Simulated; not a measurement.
# The substitutional impurity Ge_Sr in SrO (Fm-3m) at charge +1, part 2 of 2

One charge state (+1) of a substitutional impurity in SrO (Fm-3m), run in a cell of 54 host atoms with 1 Sr taken out and 1 Ge put in.

Plane-wave PAW DFT, r2SCAN; relaxation and single points of a defect supercell at fixed charge in a uniform background.

So far. Step 2 (Relaxing the atoms, r2SCAN): Among the atoms that came to bonding distance: O30–Ge27 1.86 Å (from 2.58); O34–Ge27 1.86 Å (from 2.58); O46–Ge27 1.86 Å (from 2.58).

**3. Single point**

Level of this step: plane-wave PAW DFT, r2SCAN; single point of a charged defect supercell on the structure relaxed with r2SCAN; PAW set soft_1.

The relaxed structure is kept and the sampling changed to a 2×2×2 shifted mesh. This run also reports how far each state near the gap is spread, and the spin density at the nuclei.

The sampling is now a 2×2×2 shifted mesh.

File qp1_M1.point/input.yaml:

```yaml
crystal:
  checkpoint: "../qp1_M1.relax.run"
  host: checkpoint
total_charge: 1
basis:
  ecutwfc: 500
  xc_grid: 2
hamiltonian:
  xc: r2scan
  pseudopotentials: { kind: paw, paw: { folder: soft_1 } }
kpoints:
  mp_grid: { grid: [2, 2, 2], shift: [0.5, 0.5, 0.5] }
magnetization:
  spin_polarized: true
  initial_magnetization: 1
  spin_locking: { lock_magnetization: hard }
scf:
  occupations: { method: fermi_dirac, width: 0.01 }
  max_iter: 80
output:
  forces: true
  eigenvalues: true
  charged_corrections:
    epsilon: 3.86
    static_epsilon: 21.43
    defect_position: [0.5, 0.5, 0.5]
  eigenstates: { localisation: true }
  populations: true
  efg: {}
checkpoint:
  read: "../qp1_M1.relax.run"
  write: "../qp1_M1.point.run"
  compress: false
  write_wavefunctions: false
  write_every: 100000
```

Launch:

```console
$ dft run input.yaml --threads 8 --pin off --max-ram 15073MiB --backend cpu --events-out ev --progress --plain --runs-dir out
```

Numbers of over 12 decimals in the logs are rounded to 6 here.

The program printed:

```text
[...]
Warning: at least one further symmetry operation maps every atom of the structure, as the run holds it, onto an atom to within 2.38e-5 (fractional), and is not used: no operation is sought that the atoms, as the run holds them, miss by more than 2.00e-5, [...]
[...]
crystal.checkpoint: the structure is that of <dir>, a `relax` run, at its step 11: its result, under r2scan at a charge of 1 e; 54 atoms read, 0 with a starting moment; crystal.structure_sha256 for this input is
Sr: output.efg is read without spin–orbit coupling, which moves field gradients at and beside such atoms by some per cent and up to a factor of two; PAW files take it under magnetization.noncollinear and magnetization.spin_orbit
[...]
Crystal: 54 atoms, lattice volume = 927.516 Å³
Basis set: ecut = 500 eV, 23505 PW (Γ), exchange–correlation on 160×160×160 points (8 copies of the dense FFT grid, shifted against one another)
Bands: 272, of which v1, the nominal top of the filled ones, is band 218 counted from 1 (217 counted from 0)
Symmetry: 1 space group operations
[...]
k-points: 4 of 8 (time reversal used)
[...]
Stability of the state it starts from, as read at its close in the collinear treatment: not read, because the mixer in use, unlike msr1, does not test its closes by its own steps (another_mixer); its run was given moments
Starting moments: Σ|m| = 1 μB on 54 of 54 sites; this step starts from the density that it was given
[...]
SCF iter   1: F=—  HF=-112183.464433 eV  |F-HF|=—  |Δ(HF+E_count)|=         —  Δρ=2.76e-4 (↑2.32e-4 ↓2.76e-4)  dr2=2.24e-3  dr2_τ=2.98e-5  dr2_m=4.82e-5  M=1.000 μB ∫|m|=1.208 μB  β_m=1.20  ethr=2.93e-7  ⟨swp⟩=10.4  Hψ=20983  notcnv=0  defer=57
eigensolver tolerance schedule calibrated: the retry pair's looser diagonalisation under-reported the residual by θ = 0.43 (0.11/decade); [...]
[...]
SCF iter   2: F=—  HF=-112183.464026 eV  |F-HF|=—  |Δ(HF+E_count)|=   4.07e-4  Δρ=1.09e-4 (↑1.06e-4 ↓1.09e-4)  dr2=3.44e-4  dr2_τ=7.77e-6  dr2_m=4.43e-7  M=1.000 μB ∫|m|=1.209 μB  β_m=1.20  ethr=2.93e-7  ⟨swp⟩=2.0  Hψ=3808  notcnv=0  defer=34  κ⁻¹=1.0e0(r=1)
[...]
SCF iter   8: F=-112183.465734 eV  HF=-112183.465734 eV  |F-HF|=3.62e-9  |Δ(HF+E_count)|=   1.44e-9  Δρ=6.71e-7 (↑6.71e-7 ↓6.34e-7)  dr2=1.07e-8  dr2_τ=1.69e-10  dr2_m=2.24e-10  M=1.000 μB ∫|m|=1.210 μB  ethr=9.28e-12  ⟨swp⟩=3.2  Hψ=5346  notcnv=0
SCF 1 converged in 8 iterations: F = -112183.465734 eV  dr2 = 1.07e-8
[...]
this state was not tested for a lower state beside it, because the mixer in use, unlike msr1, does not test its closes by its own steps (another_mixer; see scf.mixing.algorithm and scf.lower_state_search)
SCF converged after 8 iterations
Magnetization: 1.0000 μB (218.0000 up, 217.0000 down)
Absolute magnetization: 1.1840 μB (∫|ρ↑−ρ↓|, with the PAW one-centre terms)
[...]
Per-site moments (μB) at R_I (Å): [(-8.300805953880792e-6, 1.064181), (0.00583849, 1.021217), (-2.9830620105758813e-5, 1.061024), [... 51 left out ...]
Free energy (F): -112183.465734 eV
[...]
Internal energy: -112183.465734 eV  (E = F + TS)
E sigma→0 (E₀):  -112183.465734 eV
Fermi energy:    9.014737 (↑ 10.010775, ↓ 8.480871) eV
[...]
--- Forces (eV/Å), atoms counted from 1 ---
  atom   1  Sr     0.00231391     0.00235752     0.00231467
  atom   2  O     -0.00189263    -0.00211045    -0.00246051
  [... 24 atoms left out ...]
  atom  27  Ge     0.01597689     0.01589838     0.01629431
  [... 1 atom left out ...]
  atom  29  Sr     0.00325447     0.00291908    -0.00293060
  atom  30  O     -0.00659774    -0.00694107    -0.02293224
  [... 2 atoms left out ...]
  atom  33  Sr     0.00326791    -0.00290396     0.00334575
  atom  34  O     -0.00703190    -0.02236244    -0.00779832
  [... 1 atom left out ...]
  atom  36  O      0.00179620    -0.00299062    -0.00290963
  [... 8 atoms left out ...]
  atom  45  Sr    -0.00284730     0.00323673     0.00313458
  atom  46  O     -0.02273628    -0.00621988    -0.00674677
  [... 1 atom left out ...]
  atom  48  O     -0.00258121     0.00180993    -0.00265930
  [... 3 atoms left out ...]
  atom  52  O     -0.00252992    -0.00274976     0.00206000
  [... 2 atoms left out ...]
  max |Σ_I F_I| component: 2.39e-3 eV/Å
--- PAW observables at the nuclei: V_zz in 10²¹ V/m², potentials from the cell's mean, atoms counted from 1 ---
  [... 52 lines on atoms farther from the defect left out ...]
  atom  27  Ge V_zz =    -2.373034   η = 0.0011   by run symmetry: allowed
            electrostatic potential = -4322.546769 V   contact ρ = 214988.675939 e/Å³   contact ρ_s (e/Å³): all electrons +28.388375, valence +27.753747
  [... 2 lines on atoms farther from the defect left out ...]
  atom  29  Sr V_zz =    +2.892586   η = 0.1027   by run symmetry: allowed
[...]
atom  30  O  V_zz =    +8.785367   η = 0.0852   by run symmetry: allowed
[...]
atom  33  Sr V_zz =    +2.894359   η = 0.1004   by run symmetry: allowed
[...]
atom  34  O  V_zz =    +8.785430   η = 0.0852   by run symmetry: allowed
[...]
atom  36  O  V_zz =    +1.223624   η = 0.0278   by run symmetry: allowed
[...]
atom  45  Sr V_zz =    +2.890707   η = 0.1022   by run symmetry: allowed
[...]
atom  46  O  V_zz =    +8.784981   η = 0.0852   by run symmetry: allowed
[...]
atom  48  O  V_zz =    +1.224139   η = 0.0279   by run symmetry: allowed
[...]
atom  52  O  V_zz =    +1.224883   η = 0.0281   by run symmetry: allowed
[...]
--- Charged-cell corrections in eV (Makov–Payne, q = +1.000 e, ε = 3.860 of the electrons, 21.430 with the ions) ---
[...]
E_corr1          = +0.552417  (monopole, q²α_M/2εL)
  F Makov-Payne    = n/a  (the rows are of the electrons' constant alone; dft place-levels tells what screens the charge)
[...]
--- Band table (eV; the first three rows and the last of 8) ---
[...]
[... further k-points left out ...]
--- Löwdin populations: 54 sites ---
  site symbol       q [e]    m [muB]
     0     Sr      8.3334     0.0000
     1      O      7.3686     0.0059
  [... 24 atoms left out ...]
    26     Ge     13.1395     0.4473
  [... 1 atom left out ...]
    28     Sr      8.3264    -0.0005
    29      O      7.0467     0.1020
  [... 2 atoms left out ...]
    32     Sr      8.3264    -0.0005
    33      O      7.0467     0.1020
  [... 1 atom left out ...]
    35      O      7.3326     0.0657
  [... 8 atoms left out ...]
    44     Sr      8.3264    -0.0005
    45      O      7.0467     0.1020
  [... 1 atom left out ...]
    47      O      7.3326     0.0657
  [... 3 atoms left out ...]
    51      O      7.3326     0.0658
  [... 2 atoms left out ...]
  spilling = 0.017182 (of n_electrons = 435.000000)
```

Wall time 2.4 min (8 threads of Arm Neoverse V2, shared host); peak memory 11 GiB.

Reading the cycles: dr2 is the Hartree energy of the density residual (eV), the measure of convergence; HF is the Harris–Foulkes estimate of the energy, which meets the free energy F at convergence.

Under r2SCAN at a 2×2×2 shifted mesh the largest force component on this structure is 0.02 eV/Å.

From eigenstates.tsv, first k-point; energies on the run's zero. The participation number counts the atoms that a state is spread over, of 54; bands count from 0.

```tsv
spin	band	energy (eV)	occupation	participation	largest share on	share
down	211	7.290	1.00	15.2	O54	0.14
down	212	7.300	1.00	21.1	O36	0.06
down	213	7.335	1.00	7.2	O52	0.33
down	214	7.335	1.00	7.2	O48	0.27
down	215	7.379	1.00	20.2	O54	0.09
down	216	7.379	1.00	20.2	O54	0.09
down	217	9.572	0.00	5.3	Ge27	0.38
down	218	11.803	0.00	46.8	Sr13	0.03
down	219	11.803	0.00	46.8	Sr5	0.03
down	220	11.813	0.00	47.5	Sr53	0.03
down	221	12.199	0.00	46.0	Sr5	0.04
up	212	7.268	1.00	20.7	O28	0.09
up	213	7.284	1.00	14.4	O54	0.15
up	214	7.289	1.00	21.1	O22	0.06
up	215	7.368	1.00	16.0	O54	0.13
up	216	7.368	1.00	16.0	O54	0.13
up	217	8.419	1.00	6.3	Ge27	0.32
up	218	11.801	0.00	46.8	Sr13	0.03
up	219	11.801	0.00	46.8	Sr5	0.03
up	220	11.810	0.00	47.5	Sr53	0.03
up	221	12.159	0.00	45.0	Sr5	0.04
up	222	12.295	0.00	43.6	Sr13	0.05
```

Under r2SCAN at the first k-point of a 2×2×2 shifted mesh, the highest filled state is spin up, spread over 6 of 54 atoms, and the lowest empty one, 1.15 eV above it, is spin down, spread over 5 of 54 atoms.

Löwdin populations of the atoms near the centre, and their excess over far atoms of the same element, which can also hold differences between inequivalent host sites (the log counts sites from 0):

```tsv
atom	distance from the centre (Å)	electrons	excess
Ge27	0.55	13.139	-
O30	2.15	7.047	-0.323
O34	2.15	7.047	-0.323
O46	2.15	7.047	-0.323
O36	2.78	7.333	-0.037
O48	2.79	7.333	-0.037
O52	2.79	7.333	-0.037
Sr29	3.53	8.326	-0.001
```

The largest moments in the atoms' spheres: Ge27 0.12, O30 0.09, O34 0.09, O46 0.09, O52 0.07, O48 0.07 μB.

Contact couplings A = (2/3) μ0 ge μB gN μN ρs / (2S h), for each element's most abundant magnetic isotope:

```tsv
atom	isotope	distance from the centre (Å)	contact spin density (e/Å³)	A (MHz)
Ge27	73Ge	0.55	28.4	-657.9
O30	17O	2.15	0.518	-46.6
O34	17O	2.15	0.518	-46.6
O46	17O	2.15	0.518	-46.5
O52	17O	2.79	0.264	-23.7
O48	17O	2.79	0.264	-23.7
O36	17O	2.78	0.264	-23.7
Sr49	87Sr	5.20	0.148	-4.3
Sr41	87Sr	5.20	0.148	-4.3
Sr17	87Sr	5.20	0.148	-4.3
```

From the caveats of place-levels on the r2SCAN run of this state at a 2×2×2 shifted mesh, each cut to its opening words:

- charge +1 (1 μB): its alignment with the host at atomic sites is doubtful: the cell is too small to show whether the defect's potential has decayed: take a larger one
- charge +1 (1 μB): flagged: stability check not made

**4. Outcome**

```json
{"charge": "+1", "total moment": "1.00 μB, locked in the input", "energy gained in the first finished relaxation of this state as set up": "2.32 eV, from the randomly displaced start", "largest displacement from the ideal sites": "0.55 Å", "neighbours of Ge27": "O 1.86, O 1.86, O 1.86, O 3.13, O 3.13, O 3.13 Å", "correction by place-levels, image charge and alignment (r2SCAN)": "0.01 eV", "move of Ge27 off its site": "0.55 Å", "highest filled state at the first k-point": "spin up, spread over 6 of 54 atoms", "lowest empty state at the first k-point": "1.15 eV above it, spin down, spread over 5 of 54 atoms", "largest moment in an atom's sphere": "0.12 μB on Ge27", "largest contact hyperfine coupling": "-658 MHz (73Ge, Ge27)"}
```

At charge +1 the cell relaxes by 2.32 eV from its start (a figure that depends in part on that start) in its first finished relaxation; after the last one (r2SCAN) atoms stand up to 0.55 Å from the ideal sites; at the first k-point the highest filled state is spread over 6 of 54 atoms and the lowest empty one lies 1.15 eV above it. place-levels (r2SCAN) holds charge +1 at 1 μB, and puts (+2/+1) at 1.13 eV and (+1/0) at 1.53 eV above the valence top, with a gap of 3.80 eV. The energy fell by 2.320 eV from the randomly displaced start; against the sites as typed, Ge27 ends farthest off, by 0.55 Å, once the mean shift is taken out. Against a neutral run at the same places, place-levels reads the difference in charge as narrow (1.20 Å where it is widest against the cell, wide from 1.55 Å); the carrier so read can be that of either run. What this leaves open: r2SCAN makes the gap too small and tends to spread out bound carriers.

[Logs are printed without paths, hosts, clocks, repeated set-up lines and the standing remarks that a program may print on its own settings, such as how far it seeks lower states.]

[Hosts, paths, dates, database ids (printed as entryN), source tags and the programs' standing remarks are cut or masked in the printed files.]

[A defect's name tells the site on which it was built; relaxed atoms can leave that site.]

[For some hosts the program warned that the k-mesh of the response run may be too coarse for force constants and the static dielectric constant; such warnings are not shown here.]
